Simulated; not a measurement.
# Calculated records

```
AlCr3B4: parallel and opposed starts
1.0
     2.96000    0.00000    0.00000
     0.00000    2.98000    0.00000
     0.00000    0.00000    8.01000
Al Cr B
1 3 4
Direct
  0.50000 0.50000 0.50000
  0.00000 0.00000 0.31200
  0.00000 0.00000 0.68800
  0.00000 0.50000 0.00000
  0.50000 0.50000 0.21200
  0.50000 0.50000 0.78800
  0.50000 0.00000 0.10600
  0.50000 0.00000 0.89400
# method: LDA; plane-wave spin-polarised DFT, collinear, default PAW files, self-consistent single point (and 1 further level or step)
# program: unnamed code
# settings of one run: cutoff 420 eV, 12×12×4 k-mesh, Fermi-Dirac occupations, smearing width 0.15 eV, search for lower states off, start orbitals atoms, PAW set soft 2
# cost: 2 runs, 74 s in all on 4 threads of Arm Neoverse V1, shared host (the runs of this entry)
# notes: The program’s warnings: seeded moment not kept. Functional: LDA. The cell is a database entry; whether it is the phase that this substance takes at low temperature was not checked, so the results belong to this structure alone. The program’s own search for lower states was off in the run that this rests on.
# lowest state found: non-magnetic
# starts that kept a moment: 0 of 2
```

[Logs and program files are shortened in this print: banners, set-up blocks, solver, clock and traceback lines can be left out without a mark of their own.]

[Logs are printed without paths, hosts, clocks, repeated set-up lines and the standing remarks that a program may print on its own settings, such as how far it seeks lower states.]

[Hosts, paths, dates, database ids (printed as entryN), source tags and the programs' standing remarks are cut or masked in the printed files.]

[Where a cell is said to come from a database of computed structures, the database is the Materials Project.]
